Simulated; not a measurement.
# Angle-resolved view of monolayer SnO, strain +4 %

How far below the vacuum do the levels of monolayer SnO, strain +4 % lie, and where along the normal do they sit? Spin–orbit coupling is left out of the bands unless a step names it.

Calculated with an electronic-structure code; DFT, PBEsol, plane-wave PAW, scalar-relativistic; PAW set soft_1.

## Step 1: The starting structure

The cell holds 4 atoms: 2 Sn and 2 O. Cell: a = 3.951 Å, b = 3.951 Å, c = 17.736 Å, α = 90.0°, β = 90.0°, γ = 82.3°. It derives from SnO. How the cell was made: sheets cut from a layered crystal; 1 sheet; biaxial strain (%): 4. Regions: L1, 1 atom (1 Sn); L2, 2 atoms (2 O); L3, 1 atom (1 Sn). Vacuum lies along c.

## Step 2: Relaxation

The cut or typed positions aren't at rest, and spectra shift with geometry, so the relaxation comes first. A dispersion term is on.

input.yaml

```yaml
crystal:
  lattice:
    - [3.9505765853, 0.0, 0.0]
    - [0.5282913303, 3.9150943322, 0.0]
    - [0.0, 0.0, 17.73552]
  atoms:
    - { symbol: Sn, position: [0.0, 0.0, 0.577119814] }
    - { symbol: O, position: [0.93, 0.57, 0.501880971] }
    - { symbol: O, position: [0.57, 0.93, 0.501880971] }
    - { symbol: Sn, position: [0.559, 0.559, 0.422880186] }
kpoints:
  mp_grid: { grid: [6, 6, 1] }
scf:
  occupations: { method: fermi_dirac, width: 0.02 }
  n_extra_bands: 8
hamiltonian:
  xc: pbesol
  pseudopotentials: { kind: paw, paw: { folder: soft_1 }, xc_functional: pbe }
  dispersion: d3bj
output:
  forces: true
  write_potential: true
  volumetric_format: []
relax:
  f_tol: 0.03
  max_steps: 45
```

On the command line:

```sh
dft run input.yaml --threads 4 --pin off --max-ram 11264MiB --backend cpu --events-out ev --progress --plain --runs-dir out
```

Numbers of over 12 decimals in the logs are rounded to 6 here.

The log of the run:

```text
scf.n_extra_bands = 8 over 20 filled bands (N_el = 40.0): the run solves 28 bands
Engine: dft, aarch64-unknown-linux-gnu
Pseudopotentials: kind: paw
Pseudopotential: Sn, paw, valence charge 14, recommended cutoff 420 eV (normal), soft_1/Sn.paw
Pseudopotential: O, paw, valence charge 6, recommended cutoff 420 eV (normal), soft_1/O.paw
Functional definition: PBEsol
  exchange = pbesol_x
  correlation = pbesol_c
Crystal: 4 atoms, lattice volume = 274.313 Å³
Basis set: ecut = 420 eV, 5399 PW (Γ), exchange–correlation on 54×54×240 points (8 copies of the dense FFT grid, shifted against one another)
Bands: 28, of which v1, the nominal top of the filled ones, is band 20 counted from 1 (19 counted from 0)
Symmetry: 2 space group operations
Space group: Cm (ITA 8), of the structure as read, at distance tolerance 6.5e-5 Å
k-points: 13 of 36 (time reversal used)
Non-local potential: Sn, projectors of the file, l = 0: 2, l = 1: 2, l = 2: 2, l = 3: 1
Non-local potential: O, projectors of the file, l = 0: 2, l = 1: 2, l = 2: 1
PAW form: soft (Blöchl's): semilocal exchange-correlation on the pseudo side does not see the compensation charge
PAW frozen core: Sn, regenerated for the run's functional, and the local potential with it (the file was generated under x = pbe(κ = 0.804, μ = 0.219515), c = pbe(β = 0.066725))
PAW frozen core: O, regenerated for the run's functional, and the local potential with it (the file was generated under x = pbe(κ = 0.804, μ = 0.219515), c = pbe(β = 0.066725))
PAW one-centre angular grid: Sn, 590 points (default); XC on 64 Gauss nodes
PAW one-centre angular grid: O, 110 points (default); XC on 64 Gauss nodes
Initial density: superposition of atomic densities (neutral atoms: chi_scale 0, normalization atom)
Initial wavefunctions: pseudopotential atomic-orbital guess
Functional: x = pbesol(κ = 0.804, μ = 0.123457), c = pbesol(β = 0.046)
SCF iter   1: F=—  HF=-13023.372578 eV  |F-HF|=—  |Δ(HF+E_count)|=         —  Δρ=7.71e-2  dr2=2.32e1  ethr=3.10e-3  ⟨swp⟩=7.2  Hψ=1840  notcnv=0
preconditioner: auto → Resta (q_TF=auto, 1.979 Å⁻¹)  ε∞=1.6  [insulator: Δε(μ)=3.457 eV  Ē_g=18.839 eV  σ=0.020 eV  W_gap=1.00  n_scr=38 (ndim 8)  ℏωp=14.2 eV  f_vac=0.620  D(μ)=0.00/eV (n_scr^D=0)  ε∞_Penn≈1.6  vacuum switching on, ρ_ref=2.6e-2 e/Å³]
SCF iter   2: F=—  HF=-13024.682098 eV  |F-HF|=—  |Δ(HF+E_count)|=    1.31e0  Δρ=1.20e-1  dr2=5.45e1  ethr=3.10e-3  ⟨swp⟩=4.5  Hψ=1083  notcnv=0  defer=28  recentre
preconditioner: auto → LDOS  [metal: Δε(μ)=0.038 eV  Ē_g=17.234 eV  σ=0.020 eV  W_gap=0.44  n_scr=38 (ndim 8)  ℏωp=14.2 eV  f_vac=0.637  D(μ)=4.33/eV (n_scr^D=20)  β→1.0]
SCF iter   3: F=—  HF=-13018.928166 eV  |F-HF|=—  |Δ(HF+E_count)|=    5.75e0  Δρ=2.75e-2  dr2=3.92e0  ethr=3.10e-3  ⟨swp⟩=4.3  Hψ=980  notcnv=0  defer=35
SCF iter   4: F=—  HF=-13018.223194 eV  |F-HF|=—  |Δ(HF+E_count)|=   7.05e-1  Δρ=5.00e-3  dr2=1.07e-1  ethr=3.10e-3  ⟨swp⟩=3.0  Hψ=623  notcnv=0  defer=38
SCF iter   5: F=—  HF=-13018.229184 eV  |F-HF|=—  |Δ(HF+E_count)|=   5.99e-3  Δρ=4.54e-3  dr2=1.29e-1  ethr=2.66e-4  ⟨swp⟩=2.2  Hψ=477  notcnv=0  defer=37
SCF iter   6: F=—  HF=-13018.210915 eV  |F-HF|=—  |Δ(HF+E_count)|=   1.83e-2  Δρ=4.48e-4  dr2=1.33e-3  ethr=2.66e-4  ⟨swp⟩=2.3  Hψ=437  notcnv=0  defer=37
SCF iter   7: F=—  HF=-13018.210956 eV  |F-HF|=—  |Δ(HF+E_count)|=   4.11e-5  Δρ=1.11e-4  dr2=4.65e-5  ethr=3.32e-6  ⟨swp⟩=3.2  Hψ=716  notcnv=0  defer=37
SCF iter   8: F=-13018.210958 eV  HF=-13018.210965 eV  |F-HF|=6.56e-6  |Δ(HF+E_count)|=   8.21e-6  Δρ=4.15e-5  dr2=1.05e-5  ethr=5.63e-8  ⟨swp⟩=12.8  Hψ=3285  notcnv=0
SCF 1 converged in 8 iterations: F = -13018.210958 eV  dr2 = 1.05e-5
  greatest PAW one-centre occupation: 0.993 electrons in one spin orbital (limit 2), on the Sn atom at site 0 (counted from 0), in its partial waves of l = 2
relax step   1: F+E_penalty+E_count = -13018.21095808 eV  Δ(F+E_penalty+E_count) = +0.000e0 eV  max|allowed force component| = 5.654e0 eV/Å  Δτ_max = 0.0000 Å  (8 SCF iters, dr2 threshold 2.25e-5 eV, accepted)
Initial density: handed on by an earlier stage of this run
Initial wavefunctions: those handed on with the density
iter 1 solved again at ethr=1.04e-3 eV; its pass at ethr=3.10e-3 eV (dr2=4.17e-1 eV) is discarded
SCF iter   1: F=—  HF=-13020.775701 eV  |F-HF|=—  |Δ(HF+E_count)|=         —  Δρ=1.17e-2  dr2=4.16e-1  ethr=1.04e-3  ⟨swp⟩=1.0  Hψ=2056  notcnv=0  defer=20
preconditioner: auto → Resta (q_TF=auto, 1.979 Å⁻¹)  ε∞=1.6  [insulator: Δε(μ)=2.505 eV  Ē_g=18.303 eV  σ=0.020 eV  W_gap=1.00  n_scr=38 (ndim 8)  ℏωp=14.2 eV  f_vac=0.664  D(μ)=0.00/eV (n_scr^D=0)  ε∞_Penn≈1.6  vacuum switching on, ρ_ref=2.4e-2 e/Å³]
SCF iter   2: F=—  HF=-13020.646574 eV  |F-HF|=—  |Δ(HF+E_count)|=   1.29e-1  Δρ=4.65e-3  dr2=5.49e-2  ethr=1.04e-3  ⟨swp⟩=2.5  Hψ=525  notcnv=0  defer=20
SCF iter   3: F=—  HF=-13020.641767 eV  |F-HF|=—  |Δ(HF+E_count)|=   4.81e-3  Δρ=3.23e-3  dr2=2.69e-2  ethr=1.37e-4  ⟨swp⟩=3.8  Hψ=774  notcnv=0  defer=38
SCF iter   4: F=—  HF=-13020.638073 eV  |F-HF|=—  |Δ(HF+E_count)|=   3.69e-3  Δρ=1.37e-3  dr2=3.72e-3  ethr=6.72e-5  ⟨swp⟩=2.1  Hψ=544  notcnv=0  defer=38
SCF iter   5: F=—  HF=-13020.637813 eV  |F-HF|=—  |Δ(HF+E_count)|=   2.60e-4  Δρ=3.83e-4  dr2=5.32e-4  ethr=9.29e-6  ⟨swp⟩=2.0  Hψ=504  notcnv=0  defer=38
SCF iter   6: F=—  HF=-13020.637783 eV  |F-HF|=—  |Δ(HF+E_count)|=   2.95e-5  Δρ=1.03e-4  dr2=2.10e-5  ethr=2.50e-7  ⟨swp⟩=12.2  Hψ=3182  notcnv=0
SCF iter   7: F=-13020.637796 eV  HF=-13020.637795 eV  |F-HF|=1.62e-7  |Δ(HF+E_count)|=   1.24e-5  Δρ=2.14e-5  dr2=1.39e-6  ethr=5.25e-8  ⟨swp⟩=12.5  Hψ=2818  notcnv=0
SCF 2 converged in 7 iterations: F = -13020.637796 eV  dr2 = 1.39e-6
  Residual-converged pass: ⟨swp⟩=1.0  Hψ=416  notcnv=0  max |occ|·‖R‖ = 7.1e-9 eV (tolerance 1.0e-8 eV)  dr2=1.39e-6  dr2_onsite=9.68e-8  max |Δocc| = 0.0e0
  greatest PAW one-centre occupation: 0.994 electrons in one spin orbital (limit 2), on the Sn atom at site 0 (counted from 0), in its partial waves of l = 2
relax step   2: F+E_penalty+E_count = -13020.63779558 eV  Δ(F+E_penalty+E_count) = -2.427e0 eV  max|allowed force component| = 2.267e0 eV/Å  Δτ_max = 0.2000 Å  (7 SCF iters, dr2 threshold 1.00e-4 eV, accepted)
iter 1 solved again at ethr=9.35e-4 eV; its pass at ethr=3.10e-3 eV (dr2=3.74e-1 eV) is discarded
SCF iter   1: F=—  HF=-13021.322349 eV  |F-HF|=—  |Δ(HF+E_count)|=         —  Δρ=9.36e-3  dr2=3.72e-1  ethr=9.35e-4  ⟨swp⟩=1.2  Hψ=1832  notcnv=0  defer=21
preconditioner: auto → Resta (q_TF=auto, 1.979 Å⁻¹)  ε∞=1.6  [insulator: Δε(μ)=2.387 eV  Ē_g=18.503 eV  σ=0.020 eV  W_gap=1.00  n_scr=38 (ndim 8)  ℏωp=14.2 eV  f_vac=0.672  D(μ)=0.00/eV (n_scr^D=0)  ε∞_Penn≈1.6  vacuum switching on, ρ_ref=2.5e-2 e/Å³]
SCF iter   2: F=—  HF=-13021.195712 eV  |F-HF|=—  |Δ(HF+E_count)|=   1.27e-1  Δρ=4.21e-3  dr2=4.04e-2  ethr=9.30e-4  ⟨swp⟩=2.6  Hψ=511  notcnv=0  defer=21
SCF iter   3: F=—  HF=-13021.187502 eV  |F-HF|=—  |Δ(HF+E_count)|=   8.21e-3  Δρ=1.92e-3  dr2=1.25e-2  ethr=1.01e-4  ⟨swp⟩=2.5  Hψ=547  notcnv=0  defer=37
SCF iter   4: F=—  HF=-13021.185300 eV  |F-HF|=—  |Δ(HF+E_count)|=   2.20e-3  Δρ=9.11e-4  dr2=1.93e-3  ethr=3.12e-5  ⟨swp⟩=2.4  Hψ=510  notcnv=0  defer=37
SCF iter   5: F=—  HF=-13021.185083 eV  |F-HF|=—  |Δ(HF+E_count)|=   2.17e-4  Δρ=3.19e-4  dr2=2.72e-4  ethr=4.83e-6  ⟨swp⟩=2.1  Hψ=555  notcnv=0  defer=37
SCF iter   6: F=-13021.185056 eV  HF=-13021.185050 eV  |F-HF|=5.88e-6  |Δ(HF+E_count)|=   3.31e-5  Δρ=9.53e-5  dr2=1.20e-5  ethr=2.50e-7  ⟨swp⟩=12.2  Hψ=3281  notcnv=0
SCF 3 converged in 6 iterations: F = -13021.185056 eV  dr2 = 1.20e-5
relax step   3: F+E_penalty+E_count = -13021.18505579 eV  Δ(F+E_penalty+E_count) = -5.473e-1 eV  max|allowed force component| = 4.764e-1 eV/Å  Δτ_max = 0.1955 Å  (6 SCF iters, dr2 threshold 1.00e-4 eV, accepted)
iter 1 solved again at ethr=1.12e-4 eV; its pass at ethr=3.10e-3 eV (dr2=4.49e-2 eV) is discarded
SCF iter   1: F=—  HF=-13021.268734 eV  |F-HF|=—  |Δ(HF+E_count)|=         —  Δρ=4.41e-3  dr2=4.51e-2  ethr=1.12e-4  ⟨swp⟩=2.0  Hψ=1767  notcnv=0  defer=35
preconditioner: auto → Resta (q_TF=auto, 1.979 Å⁻¹)  ε∞=1.6  [insulator: Δε(μ)=2.352 eV  Ē_g=18.485 eV  σ=0.020 eV  W_gap=1.00  n_scr=38 (ndim 8)  ℏωp=14.2 eV  f_vac=0.670  D(μ)=0.00/eV (n_scr^D=0)  ε∞_Penn≈1.6  vacuum switching on, ρ_ref=2.5e-2 e/Å³]
SCF iter   2: F=—  HF=-13021.257333 eV  |F-HF|=—  |Δ(HF+E_count)|=   1.14e-2  Δρ=2.01e-3  dr2=7.03e-3  ethr=1.12e-4  ⟨swp⟩=2.0  Hψ=493  notcnv=0  defer=35
SCF iter   3: F=—  HF=-13021.256919 eV  |F-HF|=—  |Δ(HF+E_count)|=   4.14e-4  Δρ=4.99e-4  dr2=1.04e-3  ethr=1.76e-5  ⟨swp⟩=2.0  Hψ=511  notcnv=0  defer=35
SCF iter   4: F=—  HF=-13021.256826 eV  |F-HF|=—  |Δ(HF+E_count)|=   9.32e-5  Δρ=2.46e-4  dr2=1.89e-4  ethr=2.60e-6  ⟨swp⟩=2.8  Hψ=657  notcnv=0  defer=35
SCF iter   5: F=—  HF=-13021.256816 eV  |F-HF|=—  |Δ(HF+E_count)|=   1.00e-5  Δρ=1.01e-4  dr2=3.00e-5  ethr=4.72e-7  ⟨swp⟩=2.0  Hψ=425  notcnv=0  defer=35
SCF iter   6: F=-13021.256814 eV  HF=-13021.256814 eV  |F-HF|=1.70e-7  |Δ(HF+E_count)|=   1.83e-6  Δρ=3.21e-5  dr2=2.06e-6  ethr=3.55e-8  ⟨swp⟩=13.0  Hψ=3340  notcnv=0
SCF 4 converged in 6 iterations: F = -13021.256814 eV  dr2 = 2.06e-6
  Residual-converged pass: ⟨swp⟩=1.0  Hψ=416  notcnv=0  max |occ|·‖R‖ = 7.1e-9 eV (tolerance 1.0e-8 eV)  dr2=2.06e-6  dr2_onsite=1.03e-7  max |Δocc| = 0.0e0
relax step   4: F+E_penalty+E_count = -13021.25681402 eV  Δ(F+E_penalty+E_count) = -7.176e-2 eV  max|allowed force component| = 1.534e-2 eV/Å  Δτ_max = 0.1756 Å  (6 SCF iters, dr2 threshold 1.42e-5 eV, accepted)
iter 1 solved again at ethr=5.17e-9 eV; its pass at ethr=3.10e-3 eV (dr2=2.07e-6 eV) is discarded
SCF iter   1: F=—  HF=-13021.256842 eV  |F-HF|=—  |Δ(HF+E_count)|=         —  Δρ=3.21e-5  dr2=2.07e-6  ethr=5.17e-9  ⟨swp⟩=1.0  Hψ=1040  notcnv=0  defer=35
preconditioner: auto → Resta (q_TF=auto, 1.979 Å⁻¹)  ε∞=1.6  [insulator: Δε(μ)=2.362 eV  Ē_g=18.493 eV  σ=0.020 eV  W_gap=1.00  n_scr=38 (ndim 8)  ℏωp=14.2 eV  f_vac=0.670  D(μ)=0.00/eV (n_scr^D=0)  ε∞_Penn≈1.6  vacuum switching on, ρ_ref=2.5e-2 e/Å³]
SCF iter   2: F=—  HF=-13021.256815 eV  |F-HF|=—  |Δ(HF+E_count)|=   2.71e-5  Δρ=2.12e-5  dr2=1.04e-6  ethr=5.17e-9  ⟨swp⟩=2.0  Hψ=441  notcnv=0  defer=35
SCF iter   3: F=—  HF=-13021.256815 eV  |F-HF|=—  |Δ(HF+E_count)|=   3.16e-8  Δρ=1.14e-5  dr2=2.37e-7  ethr=2.60e-9  ⟨swp⟩=2.0  Hψ=423  notcnv=0  defer=35
SCF iter   4: F=-13021.256815 eV  HF=-13021.256815 eV  |F-HF|=1.50e-8  |Δ(HF+E_count)|=   1.18e-7  Δρ=4.64e-6  dr2=7.22e-8  ethr=2.50e-10  ⟨swp⟩=10.0  Hψ=2414  notcnv=0
SCF 5 converged in 4 iterations: F = -13021.256815 eV  dr2 = 7.22e-8
relax step   5: F+E_penalty+E_count = -13021.25681486 eV  Δ(F+E_penalty+E_count) = -8.425e-7 eV  max|allowed force component| = 1.545e-2 eV/Å  Δτ_max = 0.0000 Å  (4 SCF iters, accepted)
NSCF: frozen V_eff on 13 k-points
the band table was solved once a step of the walk had ended and its energy, with any forces and stress, was formed, with the checks that follow a solve (2389 applications of the Hamiltonian). They found nothing against the state; the energy, forces and stress were not computed again (output.eigenvalues in the input reference)
WARN: The output density's exchange-correlation potential varies sharply where the density is thin. Do not read a vacuum level from v_tot or v_xc, or from such a field of the output density. On a cell that repeats whose density bears no net charge and no dipole along the vacuum's axis use v_es (v_loc + v_h of the components); under efield.dipole_correction with no amplitude use v_es + v_field, which holds any externa [...]
SCF converged after 4 iterations
Free energy (F): -13021.256815 eV
Harris-Foulkes:  -13021.256815 eV  (|F-HF|=1.50e-8)
Internal energy: -13021.256815 eV  (E = F + TS)
E sigma→0 (E₀):  -13021.256815 eV
Fermi energy:    -0.369213 eV
--- Per-component energies (eV) ---
  E_band       = -594.342897
  E_kinetic    = 668.464633
  E_local      = -20461.053230  (includes V_loc(G=0)·N_el)
  E_nonlocal   = 399.349729
  E_hartree    = 9934.509767
  E_xc         = -389.431788
  E_vxc        = -340.140065  (∫ρ·V_xc dr)
  E_paw        = -8903.452052  (= ΣΔE_a)
  E_vpaw       = -729.980806  (= ΣTr[D̂ρ^β])
  E_aug_tail   = 0.002100  (compensation charges beyond the density's cutoff)
  E_ewald      = 5730.123478
  E_disp       = -0.409706  (pairwise vdW)
  E_core_change = 0.640255  (= ΣΔE_core)
  E_smearing   = -0.000000  (= −TS)
  E_closure    = -0.000000  (closes the sum)
  Σ components = -13021.256815   (vs F -13021.256815, Δ=0.00e0)
--- Forces (eV/Å), atoms counted from 1 ---
  atom   1  Sn     0.00332076     0.00290277     0.01546647
  atom   2  O      0.00240584     0.00528201    -0.00487265
  atom   3  O      0.00555629     0.00167789    -0.00487265
  atom   4  Sn    -0.01130736    -0.00988405    -0.00565100
  max |Σ_I F_I| component: 7.02e-5 eV/Å
--- Band table (eV; the first three rows and the last of 13) ---
  k-point 0: bands = [... 16 lower, -4.4302, -3.6780, -2.7181, -1.6400, 0.8049, 0.8890, 3.4188, 3.4302, ... 4 higher]
  k-point 1: bands = [... 16 lower, -4.1848, -3.9160, -2.8818, -1.6259, 1.3706, 1.4485, 2.7005, 3.7581, ... 4 higher]
  k-point 2: bands = [... 16 lower, -4.5757, -4.2425, -2.8169, -1.7228, 1.7263, 2.0706, 2.6484, 3.2117, ... 4 higher]
  k-point 12: bands = [... 16 lower, -3.4294, -2.7925, -2.2896, -2.1819, 1.2978, 1.3746, 3.4085, 3.7279, ... 4 higher]
--- Relaxed structure (5 steps of the walk, 5 accepted, 0 SCFs on fresh bases) ---
  F+E_penalty+E_count = -13021.25681486 eV   max|allowed force component| = 1.545e-2 eV/Å
  atoms:
    - { symbol: Sn, position: [0.014451, 0.014451, 0.563919] }
    - { symbol: O, position: [1.014538, 0.514364, 0.500954] }
    - { symbol: O, position: [0.514364, 1.014538, 0.500954] }
    - { symbol: Sn, position: [0.515647, 0.515647, 0.437936] }
```

It took 11 s on 4 threads of Arm Neoverse V1, shared host; peak memory 0.53 GiB; 41 s of CPU time.

The steps of the relaxation:

```tsv
step	energy less that of the first step (eV)	largest force component (eV/Å)
1	0.0000	5.6544
2	-2.4268	2.2665
3	-2.9741	0.4764
4	-3.0459	0.0153
5	-3.0459	0.0154
```

Forces are held to the 2 operations that the run works with; a distortion that breaks them can't arise in this run.

The atoms that moved most (Å):

```tsv
atom	dx	dy	dz	length
O2	0.305	-0.218	-0.016	0.375
O3	-0.175	0.331	-0.016	0.375
Sn4	-0.194	-0.170	0.267	0.371
Sn1	0.065	0.057	-0.234	0.249
```

The relaxed structure:

```xyz
4
Lattice="3.9506 0.0000 0.0000 0.5283 3.9151 0.0000 0.0000 0.0000 17.7355" Properties=species:S:1:pos:R:3
Sn    0.0647    0.0566   10.0014
O     4.2797    2.0138    8.8847
O     2.5680    3.9720    8.8847
Sn    2.3095    2.0188    7.7670
```

Numbers from this step:

- free energy: -13021.2568 eV
- Fermi energy: -0.3692 eV
- symmetry operations: 2
- gap on the k-mesh: 2.361 eV
- ionisation potential, upper face: 5.162 eV
- upper vacuum level less the lowest empty level (Kohn–Sham affinity): 2.800 eV
- ionisation potential, lower face: 5.162 eV

The relaxation ends 761 meV an atom lower, with a largest force component of 0.015 eV/Å.

## Step 3: Bands by layer

The main run: bands along the zone's path, the projected DOS and the planar potential.

input.yaml

```yaml
crystal:
  lattice:
    - [3.9505765855, 0.0, 0.0]
    - [0.5282913303, 3.915094332, 0.0]
    - [0.0, 0.0, 17.73552]
  atoms:
    - { symbol: Sn, position: [0.0144514912, 0.0144514912, 0.5639186245] }
    - { symbol: O, position: [1.0145382046, 0.5143636273, 0.5009537103] }
    - { symbol: O, position: [0.5143636273, 1.0145382046, 0.5009537103] }
    - { symbol: Sn, position: [0.5156466769, 0.5156466769, 0.4379358969] }
kpoints:
  mp_grid: { grid: [8, 8, 1] }
scf:
  occupations: { method: fermi_dirac, width: 0.02 }
  n_extra_bands: 8
hamiltonian:
  xc: pbesol
  pseudopotentials: { kind: paw, paw: { folder: soft_1 }, xc_functional: pbe }
output:
  forces: true
  write_potential: true
  volumetric_format: []
  dos:
    projected: true
    de: 0.05
    e_range: [-30, 12]
    method: { smearing: { sigma: 0.12, scheme: gaussian } }
  eigenstates:
    kpoints:
      - [0.5, 0.0, 0.0]
      - [0.45833333, 0.0, 0.0]
      - [0.41666667, 0.0, 0.0]
      - [0.375, 0.0, 0.0]
      - [0.33333333, 0.0, 0.0]
      - [0.29166667, 0.0, 0.0]
      # [... 38 more points ...]
      - [0.05555556, -0.05555556, 0.0]
      - [0.02777778, -0.02777778, 0.0]
    e_range: [-8.0, 6.0]
    unfold:
      supercell_matrix: [[1, 0, 0], [0, 1, 0], [0, 0, 1]]
      layers:
        axis: 3
        edges: [0.2124, 0.45369, 0.467097, 0.534758, 0.54739, 0.789455]
```

The log of the run:

```text
[...]
Crystal: 4 atoms, lattice volume = 274.313 Å³
Basis set: ecut = 420 eV, 5399 PW (Γ), exchange–correlation on 54×54×240 points (8 copies of the dense FFT grid, shifted against one another)
Bands: 28, of which v1, the nominal top of the filled ones, is band 20 counted from 1 (19 counted from 0)
Symmetry: 2 space group operations
[...]
k-points: 21 of 64 (time reversal used)
[...]
SCF iter   1: F=—  HF=-13024.625265 eV  |F-HF|=—  |Δ(HF+E_count)|=         —  Δρ=6.68e-2  dr2=1.54e1  ethr=3.10e-3  ⟨swp⟩=7.8  Hψ=3016  notcnv=0
[...]
SCF iter  10: F=-13020.847080 eV  HF=-13020.847080 eV  |F-HF|=1.56e-8  |Δ(HF+E_count)|=   1.45e-8  Δρ=2.66e-6  dr2=2.46e-8  ethr=2.50e-10  ⟨swp⟩=17.7  Hψ=5568  notcnv=0
SCF 1 converged in 10 iterations: F = -13020.847080 eV  dr2 = 2.46e-8
[...]
NSCF: frozen V_eff on 46 k-points
[...]
SCF converged after 10 iterations
Free energy (F): -13020.847080 eV
[...]
Internal energy: -13020.847080 eV  (E = F + TS)
E sigma→0 (E₀):  -13020.847080 eV
Fermi energy:    -0.365060 eV
[...]
--- Forces (eV/Å), atoms counted from 1 ---
  atom   1  Sn     0.00337868     0.00295339     0.03707606
  atom   2  O      0.00245433     0.00529060    -0.00513595
  atom   3  O      0.00557129     0.00172480    -0.00513595
  atom   4  Sn    -0.01140409    -0.00996861    -0.02685863
  max |Σ_I F_I| component: 5.45e-5 eV/Å
--- Band table (eV; the first three rows and the last of 21) ---
  k-point 0: bands = [... 16 lower, -4.4301, -3.6779, -2.7180, -1.6399, 0.8049, 0.8890, 3.4188, 3.4302, ... 4 higher]
  k-point 1: bands = [... 16 lower, -4.2630, -3.8132, -2.8214, -1.6287, 1.1398, 1.2200, 2.9632, 3.6325, ... 4 higher]
  k-point 2: bands = [... 16 lower, -4.2168, -4.0920, -2.9469, -1.6430, 1.8626, 1.9425, 2.2689, 3.4372, ... 4 higher]
  k-point 20: bands = [... 16 lower, -3.4293, -2.7925, -2.2895, -2.1819, 1.2978, 1.3746, 3.4085, 3.7279, ... 4 higher]
```

The job ended after 13 s (4 threads; peak memory 0.63 GiB; 51 s of CPU time).

This step gave:

```yaml
free_energy: -13020.8471 eV
fermi_energy: -0.3651 eV
gap_on_the_k_mesh: 2.380 eV
zero_of_energy: valence-band maximum
share_of_occupied_states_in_no_projected_shell: 0.0031 of the occupied states in the window
ionisation_potential_upper_face: 5.157 eV
upper_vacuum_level_less_the_lowest_empty_level_kohn_sham_affinity: 2.801 eV
ionisation_potential_lower_face: 5.157 eV
gap_on_the_path: 2.356 eV
```

(Part 1 of 2 ends here.)

[Logs are printed without paths, hosts, clocks, repeated set-up lines and the standing remarks that a program may print on its own settings, such as how far it seeks lower states.]

[Hosts, paths, dates, database ids (printed as entryN), source tags and the programs' standing remarks are cut or masked in the printed files.]

[Maps of the electrostatic potential energy from the program leave out the sawtooth potential of an applied field or a dipole correction, so their vacuum need not be flat; work functions include it.]
